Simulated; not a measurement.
## TaC (Fm-3m): stress along the axis against strain, fitted and tested on a withheld row

The database entry behind the starting cell differs from later determinations by our own check (0.1 to 0.3 % short, probably kX units), so it need not match the best structure at ambient conditions.

System: TaC (Fm-3m), 1 C and 1 Ta in the cell. From the study “TaC (Fm-3m) under uniaxial strain along [110]”.

Method: DFT PBEsol, scalar-relativistic, plane waves, PAW; PAW set soft_1. Settings shared by all rows: cutoff 420 eV, 16×16×16 k-mesh. Spin-orbit coupling is left out, which can matter for the heavy elements here. The runs are without spin polarisation, although the cell has an odd electron count. The PAW files were made for PBE; the program adapts parts of them to the functional of the run, but their partial waves stay those of PBE, an approximation that was not tested in this session. Only the zone centre was solved, so an instability at another wavevector cannot show here.

Stress is positive in compression; energies are extrapolated to zero smearing, and E0 is that at rest; the edges not held and the atoms are relaxed in each cell; all runs use 16×16×16 k points and Methfessel-Paxton smearing of 0.2 eV.

Results; the value marked ? is withheld:

| strain (%) | stress along the axis (GPa) |
| --- | --- |
| -4 | 23.07 |
| -3 | 17.17 |
| -2 | 11.36 |
| -1 | ? |
| 0 | 0.00 |
| 1 | -5.41 |
| 2 | -10.48 |
| 3 | -15.10 |
| 4 | -19.26 |

Fit the rows given and predict the stress along the axis at strain = -1 %.

**Law.** Hooke's law makes the stress proportional to the strain at first, and higher-order elasticity bends the line, so a cubic is fitted; stress is positive in compression. In symbols, σ = c0 + c1 x + c2 x² + c3 x³, x in %, with stress along the axis in GPa.

**Fit.** Least squares on 8 rows gives c0 = -0.032317, c1 = -5.5067, c2 = 0.12037 and c3 = 0.013561.

```csv
strain (%),computed,fit,computed − fit
-4,23.07,23.052,0.018
-3,17.17,17.205,-0.035
-2,11.36,11.354,0.006
0,0.00,-0.032,0.032
1,-5.41,-5.405,-0.005
2,-10.48,-10.456,-0.024
3,-15.10,-15.103,0.003
4,-19.26,-19.265,0.005
```

The slope at zero strain gives a Young’s modulus of −100 c1 = 551 GPa along [110].

**Prediction.** At strain = -1 % the law predicts 5.581 GPa. The computed value is 5.61 GPa, 0.029 above the prediction (0.5 % of it). The row lies between fitted rows, so this is an interpolation. The miss is 1.4 times the rms residual of the fit, 0.020.

Measured cost of this study's runs, whether or not they are used above (PBEsol, TaC, 2 atoms, k-mesh 16×16×16, cutoff 420 eV), all on 4 threads of Intel Xeon at 2.50GHz (Skylake/Cascade Lake), shared host:

| run | runs | wall time |
| --- | --- | --- |
| cell relaxation | 10 | 13 to 82 s each |
| DFPT phonons | 9 | 30 s to 1.9 min each |

[Logs are printed without paths, hosts, clocks, repeated set-up lines and the standing remarks that a program may print on its own settings, such as how far it seeks lower states.]

[Hosts, paths, dates, database ids (printed as entryN), source tags and the programs' standing remarks are cut or masked in the printed files.]
